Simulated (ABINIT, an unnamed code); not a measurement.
Ge2Sb2Te5 (P-3m1), treated twice.

It takes space group P-3m1 (No. 164, trigonal). The conventional cell has a = 4.294 Å, b = 4.294 Å, c = 17.101 Å, α = 90.00°, β = 90.00°, γ = 120.00°. Nearest to Ge lie 6 Te at 3.00 to 3.04 Å. Sb has 6 Te at 3.01 to 3.20 Å nearest. Nearest to Te lie 6 Ge at 3.04 Å. Te has 3 Ge at 3.00 Å and 3 Sb at 3.20 Å nearest. Nearest to Te lie 3 Sb at 3.01 Å. Farther neighbours and most contacts between anions are not listed.

```xyz
9
Lattice="4.2941 0.0000 0.0000 -2.1470 3.7188 0.0000 0.0000 0.0000 17.1013" Properties=species:S:1:pos:R:3 pbc="T T T"
Ge    0.0000    2.4792   15.3417
Ge    2.1470    1.2396    1.7596
Sb    0.0000    0.0000   11.6278
Sb    0.0000    0.0000    5.4736
Te    0.0000    0.0000    0.0000
Te    2.1470    1.2396   13.6547
Te    0.0000    2.4792    3.4466
Te    0.0000    2.4792    9.9206
Te    2.1470    1.2396    7.1807
```

The cell and positions are those that the Materials Project relaxed with its own functionals (PBE, PBE+U or r2SCAN), kept fixed. Spin-orbit coupling is left out unless a run names it.

The first (ABINIT, G0W0 on PBE, norm-conserving files, 3×3×1 mesh, 186 bands, screening to 114.3 eV, Godby-Needs plasmon pole) moved the gap on the mesh from 0.28 eV to 0.26 eV.

Q: What gap does the second give (unnamed code, G0W0 on PBE, norm-conserving files, 3×3×1 mesh, 186 bands, screening to 114.29 eV, Godby-Needs plasmon pole)?

0.24 eV, that is −0.02 eV from the first. The unnamed code solves the quasiparticle equation, where the first program linearises it; linearised, the unnamed code gives 0.246 eV. The starting gaps are 0.275 eV and 0.275 eV, so the corrections differ by −0.015 eV. No run here separates the causes.

In the G0W0 run levels were corrected at 1 k point alone, so a gap called «on the mesh» is the least over those, and an edge elsewhere would be missed.

The 3×3×1 mesh is coarse for this cell (its supercell is 13 Å along the shortest edge). The RPA ε∞ on it, from the PBE start, is 77.21 and 597.79; such meshes misread the long-range screening, most where the gap is narrow.

Wall times in the study that this comes from, which may hold more runs than are used here (PBE, Ge2Sb2Te5, 9 atoms, k-mesh 3×3×1), on shared hosts:

| program | run | cutoff | bands | empty bands | screening cutoff | frequencies | hardware | wall time |
| --- | --- | --- | --- | --- | --- | --- | --- | --- |
| unnamed code | G0W0 | 1523.8 eV | – | 81 | 114.3 eV | plasmon pole | 4 threads of Arm Neoverse V2 | 61 s |

Each time is that of one step. Some steps read the files of earlier runs, which need not all be listed here.

[Paths, hosts, dates, memory and timing lines, banners, echoed tables and standing remarks are left out of the program output.]

[Logs are printed without paths, hosts, clocks, repeated set-up lines and the standing remarks that a program may print on its own settings, such as how far it seeks lower states.]

[Runs of the session that timed out or met a known fault of the program may be left out.]

[Hosts, paths, dates, database ids (printed as entryN), source tags and the programs' standing remarks are cut or masked in the printed files.]

[G0W0 gaps are taken among the corrected bands and points alone; a level outside them can change the order at an edge.]

[Where the unnamed code stands beside ABINIT at settings called matched, ABINIT's density can come from a denser mesh and the files from another edition; pairs whose starting gaps differed by over 0.03 eV were left out, so agreement reads better than it is.]
